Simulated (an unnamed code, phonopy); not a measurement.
Entries from a set of simulations; values are calculated unless marked as measured.

**Grüneisen parameters and expansion of MoSe2 (P6_3/mmc)**

The structure is hexagonal, space group P6_3/mmc (No. 194). The conventional cell has a = 3.248 Å, b = 3.248 Å, c = 12.742 Å, α = 90.00°, β = 90.00°, γ = 120.00°. Mo has 6 Se at 2.50 Å nearest. Se has 3 Mo at 2.50 Å nearest. Farther neighbours and most contacts between anions are not listed.

```xyz
6
Lattice="3.2482 0.0000 0.0000 -1.6241 2.8130 0.0000 0.0000 0.0000 12.7422" Properties=species:S:1:pos:R:3 pbc="T T T"
Mo    0.0000    1.8753    3.1855
Mo    1.6241    0.9377    9.5566
Se    0.0000    1.8753    7.8994
Se    1.6241    0.9377    1.5283
Se    0.0000    1.8753   11.2139
Se    1.6241    0.9377    4.8428
```

| Item | Value |
| --- | --- |
| method | DFT LDA, scalar-relativistic, plane waves, PAW; PAW set soft_1 |
| program | unnamed code and phonopy 4.10.0 |
| settings of one run | cutoff 420 eV, 9×9×2 k-mesh, fixed occupations, search for lower states off, 3×3×1 q-mesh, PAW set soft 1 |
| cost | 14 runs, 1.9 min in all on 1 × NVIDIA GB200 with 18 threads of Arm Neoverse V2, shared host (the runs of this entry) |
| notes | The database entry behind the starting cell has ideal inner coordinates that were not refined. The program’s warnings: field response mesh resolution and phonon interpolation lacks quadrupole term. |
| volume expansion coefficient at 300 K | 23.47 1e-6/K |
| isothermal bulk modulus at 300 K | 40.04 GPa |
| C_P at 300 K | 22.88 J/mol-atom/K |
| Grüneisen parameter at 300 K | 0.486 |
| mean mode Grüneisen parameter at 300 K | 0.522 |

Near room temperature MoSe2 expands by 23.5 × 10⁻⁶/K in volume by LDA, with C_P = 22.9 J/(mol K) per mole of atoms and B_T = 40.0 GPa. C_P at room temperature is 92 % of the classical 3R an atom, so the stiffest modes are still partly frozen out.

[Logs are printed without paths, hosts, clocks, repeated set-up lines and the standing remarks that a program may print on its own settings, such as how far it seeks lower states.]

[Hosts, paths, dates, database ids (printed as entryN), source tags and the programs' standing remarks are cut or masked in the printed files.]

[A step with changed settings may run another functional than the one named; its input shows which.]
